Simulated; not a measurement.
# Bands by layer and vacuum level of bilayer C3N4

How far below the vacuum do the levels of bilayer C3N4 lie, and where along the normal do they sit?

Main program and level: unnamed code; DFT, r2SCAN, plane-wave PAW, default files, scalar-relativistic.

**1. The starting structure**

It takes space group R3m (No. 160, trigonal). Conventional cell: a = 4.784 Å, b = 4.784 Å, c = 10.707 Å, α = 90.00°, β = 90.00°, γ = 120.00°. Nearest to N lie 2 C at 1.33 Å. Nearest to N lie 3 C at 1.46 Å. Nearest to C lie 3 N at 1.33 to 1.46 Å. Farther neighbours and most contacts between anions are not listed.

Coordinates:

```cif
data_structure
_symmetry_space_group_name_H-M 'P 1'
_symmetry_Int_Tables_number 1
_cell_length_a 4.5130
_cell_length_b 4.5130
_cell_length_c 4.5130
_cell_angle_alpha 64.021
_cell_angle_beta 64.021
_cell_angle_gamma 64.021
_cell_volume 70.75
loop_
_atom_site_label
_atom_site_type_symbol
_atom_site_fract_x
_atom_site_fract_y
_atom_site_fract_z
_atom_site_occupancy
N1 N 0.17011 0.65970 0.17011 1
N2 N 0.66561 0.66561 0.66561 1
N3 N 0.17011 0.17011 0.65970 1
N4 N 0.65970 0.17011 0.17011 1
C5 C 0.01933 0.49007 0.49007 1
C6 C 0.49007 0.01933 0.49007 1
C7 C 0.49007 0.49007 0.01933 1
```

**2. The crystal that the slab is cut from**

The crystal itself, as given and without relaxation, is the reference for what the surface changes.

The input, input.yaml:

```yaml
crystal:
  lattice:
    - [2.3922169139, 1.3811470792, 3.5688932122]
    - [-2.3922169139, 1.3811470792, 3.5688932122]
    - [0.0, -2.7622941584, 3.5688932122]
  atoms:
    - { symbol: "N", position: [0.170115, 0.659702, 0.170115] }
    - { symbol: "N", position: [0.665605, 0.665605, 0.665605] }
    - { symbol: "N", position: [0.170115, 0.170115, 0.659702] }
    - { symbol: "N", position: [0.659702, 0.170115, 0.170115] }
    - { symbol: C, position: [0.019328, 0.490067, 0.490067] }
    - { symbol: C, position: [0.490067, 0.019328, 0.490067] }
    - { symbol: C, position: [0.490067, 0.490067, 0.019328] }
kpoints:
  mp_grid: { grid: [8, 8, 8] }
scf:
  occupations: { method: fermi_dirac, width: 0.02 }
  n_extra_bands: 12
hamiltonian:
  xc: r2scan
  pseudopotentials: { kind: paw }
output:
  forces: true
  stress: true
  dos:
    projected: true
    de: 0.05
    e_range: [-30, 12]
    nscf_kmesh: { grid: [10, 10, 10] }
```

Started as:

```bash
> dft run input.yaml --threads 4 --pin off --max-ram 12288MiB --backend cpu --events-out ev --progress --plain --runs-dir out
```

Numbers of over 12 decimals in the logs are rounded to 6 here.

The log of the run:

```text
scf.n_extra_bands = 12 over 16 filled bands (N_el = 32.0): the run solves 28 bands
Engine: dft, aarch64-unknown-linux-gnu
Pseudopotentials: kind: paw
Pseudopotential: N, paw, valence charge 5, recommended cutoff 500 eV (meta_gga), N.paw
Pseudopotential: C, paw, valence charge 4, recommended cutoff 500 eV (meta_gga), C.paw
Functional definition: r2SCAN
  parameter k0 = 0.174
  parameter k1 = 0.065
  parameter a1 = 4.9479
  exchange = r2scan_x(k0 = k0, k1 = k1, a1 = a1)
  correlation = r2scan_c
Crystal: 7 atoms, lattice volume = 70.750 Å³
Basis set: ecut = 500 eV, 1783 PW (Γ), exchange–correlation on 144×144×144 points (64 copies of the dense FFT grid, shifted against one another)
Bands: 28, of which v1, the nominal top of the filled ones, is band 16 counted from 1 (15 counted from 0)
Symmetry: 6 space group operations
Space group: R3m (ITA 160), of the structure as read, at distance tolerance 4.1e-5 Å
k-points: 65 of 512 (time reversal used)
Non-local potential: N, projectors of the file, l = 0: 2, l = 1: 2, l = 2: 1
Non-local potential: C, projectors of the file, l = 0: 2, l = 1: 2, l = 2: 1
PAW form: soft (Blöchl's): semilocal exchange-correlation on the pseudo side does not see the compensation charge
PAW frozen core: N, regenerated for the run's functional (the file was generated under x = pbe(κ = 0.804, μ = 0.219515), c = pbe(β = 0.066725))
PAW frozen core: C, regenerated for the run's functional (the file was generated under x = pbe(κ = 0.804, μ = 0.219515), c = pbe(β = 0.066725))
PAW one-centre angular grid: N, 302 points (default); XC on 160 Gauss nodes
PAW one-centre angular grid: C, 302 points (default); XC on 239 of its mesh's 2573 points in the sphere
Initial density: superposition of atomic densities (neutral atoms: chi_scale 0, normalization atom), corrected by the library's trained network
Initial wavefunctions: pseudopotential atomic-orbital guess
Functional: x = r2scan, c = r2scan; τ floored in thin density (d = 2e-4 eV/Å³)
SCF iter   1: F=—  HF=-2291.691834 eV  |F-HF|=—  |Δ(HF+E_count)|=         —  Δρ=2.02e-2  dr2=3.12e-1  dr2_τ=1.21e0  ethr=1.77e-3  ⟨swp⟩=6.4  Hψ=8122  notcnv=0  defer=80
preconditioner: auto → none  [insulator: Δε(μ)=2.100 eV  Ē_g=19.089 eV  σ=0.020 eV  W_gap=1.00  n_scr=14 (ndim 8)  ℏωp=25.0 eV  f_vac=0.150  D(μ)=0.00/eV (n_scr^D=0)  ε∞_Penn≈2.7]
SCF iter   2: F=—  HF=-2291.763249 eV  |F-HF|=—  |Δ(HF+E_count)|=   7.14e-2  Δρ=1.61e-2  dr2=1.21e-1  dr2_τ=2.26e-2  ethr=9.74e-4  ⟨swp⟩=2.3  Hψ=3532  notcnv=0  defer=312
SCF iter   3: F=—  HF=-2291.738070 eV  |F-HF|=—  |Δ(HF+E_count)|=   2.52e-2  Δρ=6.29e-3  dr2=9.21e-3  dr2_τ=1.04e-3  ethr=3.79e-4  ⟨swp⟩=2.0  Hψ=2695  notcnv=0  defer=312
SCF iter   4: F=—  HF=-2291.737297 eV  |F-HF|=—  |Δ(HF+E_count)|=   7.73e-4  Δρ=1.45e-3  dr2=7.41e-4  dr2_τ=1.68e-4  ethr=2.88e-5  ⟨swp⟩=2.1  Hψ=3113  notcnv=0  defer=311
SCF iter   5: F=—  HF=-2291.737261 eV  |F-HF|=—  |Δ(HF+E_count)|=   3.63e-5  Δρ=4.43e-4  dr2=5.12e-5  dr2_τ=8.91e-6  ethr=2.32e-6  ⟨swp⟩=2.4  Hψ=2683  notcnv=0  defer=311
SCF iter   6: F=—  HF=-2291.737271 eV  |F-HF|=—  |Δ(HF+E_count)|=   1.03e-5  Δρ=1.40e-4  dr2=4.38e-6  dr2_τ=1.01e-6  ethr=1.60e-7  ⟨swp⟩=2.7  Hψ=2845  notcnv=0  defer=311
SCF iter   7: F=—  HF=-2291.737273 eV  |F-HF|=—  |Δ(HF+E_count)|=   1.91e-6  Δρ=3.33e-5  dr2=3.03e-7  dr2_τ=2.37e-8  ethr=1.37e-8  ⟨swp⟩=2.8  Hψ=2454  notcnv=0  defer=311
SCF iter   8: F=-2291.737273 eV  HF=-2291.737273 eV  |F-HF|=2.69e-9  |Δ(HF+E_count)|=   9.90e-8  Δρ=3.55e-6  dr2=5.07e-9  dr2_τ=1.06e-9  ethr=3.13e-10  ⟨swp⟩=11.9  Hψ=9536  notcnv=0
SCF 1 converged in 8 iterations: F = -2291.737273 eV  dr2 = 5.07e-9
  greatest PAW one-centre occupation: 0.820 electrons in one spin orbital (limit 2), on the N atom at site 3 (counted from 0), in its partial waves of l = 0
NSCF: frozen V_eff on 116 k-points
SCF converged after 8 iterations
Free energy (F): -2291.737273 eV
Harris-Foulkes:  -2291.737273 eV  (|F-HF|=2.69e-9)
Internal energy: -2291.737273 eV  (E = F + TS)
E sigma→0 (E₀):  -2291.737273 eV
Fermi energy:    5.666250 eV
--- Per-component energies (eV) ---
  E_band       = -171.800270
  E_kinetic    = 795.123944
  E_local      = -1827.734974  (includes V_loc(G=0)·N_el)
  E_nonlocal   = 261.551392
  E_hartree    = 597.629225
  E_xc         = -374.061476
  E_vxc        = -528.258267  (∫ρ·V_xc dr)
  E_paw        = -818.771490  (= ΣΔE_a)
  E_vpaw       = -99.683511  (= ΣTr[D̂ρ^β])
  E_aug_tail   = 0.000084  (compensation charges beyond the density's cutoff)
  E_vtau       = 31.943811  (kinetic-family band-sum trace: ∫τ·v_τ [+ j·A + Jᵃ·Aᵃ] dr)
  E_ewald      = -925.281400
  E_core_change = -0.192580  (= ΣΔE_core)
  E_smearing   = -0.000000  (= −TS)
  E_closure    = 0.000000  (closes the sum)
  Σ components = -2291.737273   (vs F -2291.737273, Δ=0.00e0)
--- Forces (eV/Å), atoms counted from 1 ---
  atom   1  N      0.29960518    -0.17297713    -0.01062524
  atom   2  N      0.00000000     0.00000000     0.01878196
  atom   3  N      0.00000000     0.34595426    -0.01062524
  atom   4  N     -0.29960518    -0.17297713    -0.01062524
  atom   5  C      0.32660790     0.18856716     0.00435527
  atom   6  C     -0.32660790     0.18856716     0.00435527
  atom   7  C      0.00000000    -0.37713431     0.00435527
  max |Σ_I F_I| component: 2.79e-5 eV/Å
--- Stress (GPa, compression-positive) ---
       -6.611363       0.000000      -0.000000
        0.000000      -6.611363       0.000000
       -0.000000      -0.000000      -1.142610
  P = ⅓ Tr σ = -4.7884 GPa (-47.884 kbar)
--- Band table (eV; the first three rows and the last of 65) ---
  k-point 0: bands = [... 12 lower, 0.9802, 1.9283, 4.7405, 4.7405, 6.5600, 6.5600, 9.0865, 11.3817, ... 8 higher]
  k-point 1: bands = [... 12 lower, 0.9149, 2.1702, 4.4131, 4.6727, 6.7237, 6.8629, 9.2824, 11.5782, ... 8 higher]
  k-point 2: bands = [... 12 lower, 0.7676, 2.3848, 3.5380, 4.5050, 7.1227, 7.6378, 9.8300, 11.7923, ... 8 higher]
  k-point 64: bands = [... 12 lower, 1.3346, 2.2149, 4.7162, 4.7162, 6.9374, 6.9374, 11.1367, 12.0898, ... 8 higher]
```

The job ended after 29 s (4 threads of Arm Neoverse N1, shared host; peak memory 0.55 GiB; 1.9 min of CPU time).

This step gave:

```
free energy                                    : -2291.7373 eV
Fermi energy                                   : 5.666 eV
symmetry operations                            : 6
pressure                                       : -4.788 GPa
gap on the k-mesh                              : 1.820 eV
zero of energy                                 : valence-band maximum
share of occupied states in no projected shell : 0.0076 of the occupied states in the window
```

Recipe: projected DOS times atomic cross section and asymmetry factor (unpolarised light, 90° from the beam), occupied states only, Fermi edge at 77 K, a Lorentzian width of 0.1 eV growing by 0 eV per eV of binding energy, and a resolution of 0.2 eV. Curves are cut 10 eV under the photon energy, above any shell that the free atom's threshold puts out of reach, or at the lower edge of the window: 11.2 eV at 21.2 eV, 25.1 eV at 60 eV, 25.1 eV at 1486.7 eV and 25.1 eV at 5414.7 eV. Matrix elements of the solid and inelastic losses aren't modelled, nor non-dipole terms, which matter above 3 keV.

Share of each shell in the spectrum's area (%), by photon energy:

```csv
shell,21.2 eV,60 eV,1486.7 eV,5414.7 eV
N 2s,0.0,15.2,71.2,77.8
N 2p,72.7,60.8,7.6,2.1
C 2s,0.3,7.0,19.8,19.7
C 2p,27.0,17.0,1.4,0.4
```

Cross sections used, in Mb an electron:

```csv
shell,21.2 eV,60 eV,1486.7 eV,5414.7 eV
N 2s,-,0.42,5.8e-4,1.4e-5
N 2p,3.1,0.61,2.8e-5,1.8e-7
C 2s,0.58,0.38,3.1e-4,6.8e-6
C 2p,2.7,0.33,9.8e-6,5.9e-8
```

At this lattice the functional leaves a pressure of -4.8 GPa, which narrows the bands against the functional's own equilibrium.

(Part 1 of 4 ends here.)

[Logs are printed without paths, hosts, clocks, repeated set-up lines and the standing remarks that a program may print on its own settings, such as how far it seeks lower states.]

[Hosts, paths, dates, database ids (printed as entryN), source tags and the programs' standing remarks are cut or masked in the printed files.]

[Maps of the electrostatic potential energy from the program leave out the sawtooth potential of an applied field or a dipole correction, so their vacuum need not be flat; work functions include it.]
